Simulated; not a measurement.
**LaHg2 (P6/mmm): phonons along a line and the smearing**

Aim: see how the phonons of LaHg2 (P6/mmm) along the first symmetry line respond to the electronic smearing. The first relaxation steps of the session are not shown, so no cell shown is the starting entry, unless a step says so.

Main program and level: unnamed code; DFT PBEsol, scalar-relativistic, plane waves, PAW; PAW set soft_1.

This is a report of a sequence of runs, with most program output left out.

## Step 1: The cell after earlier relaxation steps

The structure is hexagonal, space group P6/mmm (No. 191). The conventional cell has a = 5.002 Å, b = 5.002 Å, c = 3.480 Å, α = 90.00°, β = 90.00°, γ = 120.00°. Nearest to La lie 12 Hg at 3.37 Å and 2 La at 3.48 Å. Nearest to Hg lie 3 Hg at 2.89 Å and 6 La at 3.37 Å. Farther neighbours are not listed.

Coordinates:

```cif
data_structure
_symmetry_space_group_name_H-M 'P6/mmm'
_symmetry_Int_Tables_number 191
_cell_length_a 5.0020
_cell_length_b 5.0020
_cell_length_c 3.4801
_cell_angle_alpha 90.000
_cell_angle_beta 90.000
_cell_angle_gamma 120.000
_cell_volume 75.41
loop_
_atom_site_label
_atom_site_type_symbol
_atom_site_symmetry_multiplicity
_atom_site_Wyckoff_symbol
_atom_site_fract_x
_atom_site_fract_y
_atom_site_fract_z
_atom_site_occupancy
La1 La 1 a 0.00000 0.00000 0.00000 1
Hg1 Hg 2 d 0.33333 0.66667 0.50000 1
```

## Step 2: Tight relaxation

Residual forces and stress shift phonon frequencies, so the cell is relaxed again, with tight thresholds and the mesh and smearing of this input. Earlier relaxation steps are not shown.

Input file input.yaml:

```yaml
crystal:
  lattice:
    - [5.0020373579, 0.0, 0.0]
    - [-2.5010186789, 4.3318914226, 0.0]
    - [0.0, 0.0, 3.4801073188]
  atoms:
    - { symbol: La, position: [0.0, 0.0, 0.0] }
    - { symbol: Hg, position: [0.3333333333, 0.6666666667, 0.5] }
    - { symbol: Hg, position: [0.6666666667, 0.3333333333, 0.5] }
kpoints:
  mp_grid: { grid: [6, 6, 8] }
hamiltonian:
  xc: pbesol
  pseudopotentials: { kind: paw, paw: { folder: soft_1 }, xc_functional: pbe }
scf:
  occupations: { method: methfessel_paxton, width: 0.2 }
output:
  forces: true
  stress: true
  eigenvalues: true
relax:
  adjacent_minimum: "off"
  f_tol: 0.001
  max_steps: 60
  cell: { stress_tol: 0.01 }
```

The run is started by

```sh
$ dft run input.yaml --threads 4 --pin off --max-ram 12288MiB --backend cpu --events-out ev --progress --plain --runs-dir out
```

The job ended after 6.8 s (4 threads of Arm Neoverse V2, shared host; peak memory 0.45 GiB; 25 s of CPU time).

Step by step:

| step | energy less that of the first step (eV) | largest force component (eV/Å) | pressure (GPa) | volume (Å³) |
| --- | --- | --- | --- | --- |
| 1 | 0.0000 | 0.0000 | 0.00 | 75.41 |
| 2 | -0.0018 | 0.0000 | -0.09 | 75.26 |
| 3 | -0.0020 | 0.0000 | 0.09 | 74.94 |
| 4 | -0.0020 | 0.0000 | -0.01 | 75.06 |
| 5 | -0.0020 | 0.0000 | 0.00 | 75.05 |
| 6 | -0.0020 | 0.0000 | 0.00 | 75.05 |

The log counts 1 steps on a newly chosen plane-wave basis, not all of them marked here; energy and pressure can jump at such steps.

| conventional cell, symmetrised | before | after | change |
| --- | --- | --- | --- |
| a (Å) | 5.002 | 5.021 | +0.4 % |
| b (Å) | 5.002 | 5.021 | +0.4 % |
| c (Å) | 3.480 | 3.438 | -1.2 % |
| volume (Å³/atom) | 25.14 | 25.02 | -0.5 % |

The relaxed structure:

```
La Hg
1.0
     5.02067    0.00000    0.00000
    -2.51034    4.34803    0.00000
     0.00000    0.00000    3.43787
La Hg
1 2
Direct
  0.00000 0.00000 0.00000
  0.33333 0.66667 0.50000
  0.66667 0.33333 0.50000
```

Numbers from this step:

```
pressure          : -9.70e-5 GPa
volume per atom   : 25.02 Å³/atom
metallic on mesh  : yes
gap on the k-mesh : 0 eV
```

The largest force is now zero by symmetry and the largest stress component 8.0e-4 GPa, small enough for phonons.

## Step 3: Wavevectors along a line: Fermi–Dirac smearing of 0.1 eV

Each wavevector is solved by itself, so no interpolation smooths a dip of the branch.

Input file input.yaml:

```yaml
crystal:
  lattice:
    - [5.0206701752, 0.0, 0.0]
    - [-2.5103350876, 4.3480279158, 0.0]
    - [0.0, 0.0, 3.4378731815]
  atoms:
    - { symbol: La, position: [0.0, 0.0, 0.0] }
    - { symbol: Hg, position: [0.3333333333, 0.6666666667, 0.5] }
    - { symbol: Hg, position: [0.6666666667, 0.3333333333, 0.5] }
kpoints:
  mp_grid: { grid: [9, 9, 12] }
hamiltonian:
  xc: pbesol
  pseudopotentials: { kind: paw, paw: { folder: soft_1 }, xc_functional: pbe }
scf:
  occupations: { method: fermi_dirac, width: 0.1 }
output:
  eigenvalues: true
phonons:
  method: dfpt
  qpoints: [[0, 0, 0], [0.333333333, 0.0, 0.0]]
```

Wall time 2.2 min (4 threads); peak memory 3.3 GiB.

Each wavevector solved by linear response. Table of frequency by |q| along the line; 7 of 9 lines:

| \|q\| along the line (Å⁻¹) | mode 1 (cm⁻¹) | mode 2 (cm⁻¹) | mode 3 (cm⁻¹) | mode 4 (cm⁻¹) | mode 5 (cm⁻¹) | mode 6 (cm⁻¹) | mode 7 (cm⁻¹) |
| --- | --- | --- | --- | --- | --- | --- | --- |
| 0.000 | 0 | 0 | 0 | 48.9 | 84.8 | 102 | 102 |
| 0.482 | 36.5 | 42.3 | 45.8 | 71.8 | 75.9 | 78.2 | 78.7 |

## Step 4: Wavevectors along a line: Fermi–Dirac smearing of 0.25 eV

input.yaml: that of step 3 with these lines changed.

```diff
@@ -15,3 +15,3 @@
 scf:
-  occupations: { method: fermi_dirac, width: 0.1 }
+  occupations: { method: fermi_dirac, width: 0.25 }
 output:
```

Wider smearing eases the sum over k-points of a metal but moves the result away from its zero-temperature value.

Elapsed: 2.6 min, on 4 threads; peak memory 3.7 GiB; 10 min of CPU time.

Each wavevector solved by linear response. The frequency by |q| along the line; 7 of 8 lines:

| \|q\| along the line (Å⁻¹) | mode 1 (cm⁻¹) | mode 2 (cm⁻¹) | mode 3 (cm⁻¹) | mode 4 (cm⁻¹) | mode 5 (cm⁻¹) | mode 6 = mode 7 (cm⁻¹) | mode 8 (cm⁻¹) |
| --- | --- | --- | --- | --- | --- | --- | --- |
| 0.000 | 0 | 0 | 0 | 47.2 | 85.0 | 102 | 116 |
| 0.482 | 36.1 | 42.0 | 45.2 | 72.1 | 76.4 | 78.7 | 117 |

Against step 3 (now smearing width 0.25 eV), the free energy moves by -58.6 meV an atom.

## Step 5: Wavevectors along a line: Fermi–Dirac smearing of 0.04 eV

input.yaml: that of step 4 with these lines changed.

```diff
@@ -15,3 +15,3 @@
 scf:
-  occupations: { method: fermi_dirac, width: 0.25 }
+  occupations: { method: fermi_dirac, width: 0.04 }
 output:
```

Narrower smearing comes nearer the zero-temperature value but asks more of the mesh.

It took 2 min on 4 threads; peak memory 3.1 GiB; 7.9 min of CPU time.

Each wavevector solved by linear response. The frequency by |q| along the line; 7 of 9 lines:

| \|q\| along the line (Å⁻¹) | mode 1 (cm⁻¹) | mode 2 (cm⁻¹) | mode 3 (cm⁻¹) | mode 4 (cm⁻¹) | mode 5 (cm⁻¹) | mode 6 (cm⁻¹) | mode 7 (cm⁻¹) |
| --- | --- | --- | --- | --- | --- | --- | --- |
| 0.000 | 0 | 0 | 0 | 49.5 | 83.8 | 102 | 102 |
| 0.482 | 36.5 | 42.5 | 45.0 | 71.0 | 76.2 | 78.3 | 79 |

Against step 3 (now smearing width 0.04 eV), the free energy moves by +9.6 meV an atom.

## Step 6: Phonons along a line: Methfessel–Paxton smearing of 0.2 eV

input.yaml: that of step 5 with these lines changed.

```diff
@@ -15,3 +15,3 @@
 scf:
-  occupations: { method: fermi_dirac, width: 0.04 }
+  occupations: { method: methfessel_paxton, width: 0.2 }
 output:
```

The job ended after 2.2 min (4 threads; peak memory 3.3 GiB; 8.5 min of CPU time).

Each wavevector solved by linear response. Frequency against |q| along the line; 7 of 9 lines:

| \|q\| along the line (Å⁻¹) | mode 1 (cm⁻¹) | mode 2 (cm⁻¹) | mode 3 (cm⁻¹) | mode 4 (cm⁻¹) | mode 5 (cm⁻¹) | mode 6 (cm⁻¹) | mode 7 (cm⁻¹) |
| --- | --- | --- | --- | --- | --- | --- | --- |
| 0.000 | 0 | 0 | 0 | 48.9 | 84.0 | 102 | 102 |
| 0.482 | 36.6 | 42.4 | 45.2 | 71.1 | 76.1 | 78.0 | 78.8 |

Against step 3 (now occupations Methfessel-Paxton and smearing width 0.2 eV), the free energy moves by +11.4 meV an atom.

## Step 7: Smearing and the soft branch

Table of lowest frequency by |q| along the line:

| \|q\| along the line (Å⁻¹) | fermi dirac 0.1 eV, k 9x9x12 (cm⁻¹) | fermi dirac 0.25 eV, k 9x9x12 (cm⁻¹) | fermi dirac 0.04 eV, k 9x9x12 (cm⁻¹) | methfessel paxton 0.2 eV, k 9x9x12 (cm⁻¹) |
| --- | --- | --- | --- | --- |
| 0.000 | 0 | 0 | 0 | 0 |
| 0.482 | 36.5 | 36.1 | 36.5 | 36.6 |

## Step 8: Outcome

```yaml
phonon_run_of_the_rows_without_a_label_of_their_own: PBEsol, k 9×9×12
lowest_branch_at_the_last_solved_point_fermi_dirac_0p1_ev: 36.5 cm⁻¹ at |q| = 0.482 Å⁻¹
lowest_branch_at_the_last_solved_point_fermi_dirac_0p25_ev: 36.1 cm⁻¹ at |q| = 0.482 Å⁻¹
lowest_branch_at_the_last_solved_point_fermi_dirac_0p04_ev: 36.5 cm⁻¹ at |q| = 0.482 Å⁻¹
lowest_branch_at_the_last_solved_point_methfessel_paxton_0p2_ev: 36.6 cm⁻¹ at |q| = 0.482 Å⁻¹
```

**Reading.** No branch softens by more than 4 % of the top frequency as the smearing narrows, so no anomaly that hangs on the smearing shows at these points. The line holds 2 wavevectors, so a narrow dip between them would be missed. Between Fermi–Dirac 0.25 eV and Fermi–Dirac 0.04 eV the largest change, with modes counted by rank of frequency, is in mode 4 at |q| = 0 Å⁻¹, from 47.2 to 49.5 cm⁻¹. Where branches cross, a count by rank can hide a softening. At the narrowest width the k mesh may not resolve the Fermi surface, so part of the change can be mesh noise. Spin–orbit coupling, left out here, matters for Hg. The PAW files were made for PBE; under other functionals the run regenerates their frozen core.

[Logs are printed without paths, hosts, clocks, repeated set-up lines and the standing remarks that a program may print on its own settings, such as how far it seeks lower states.]

[Hosts, paths, dates, database ids (printed as entryN), source tags and the programs' standing remarks are cut or masked in the printed files.]
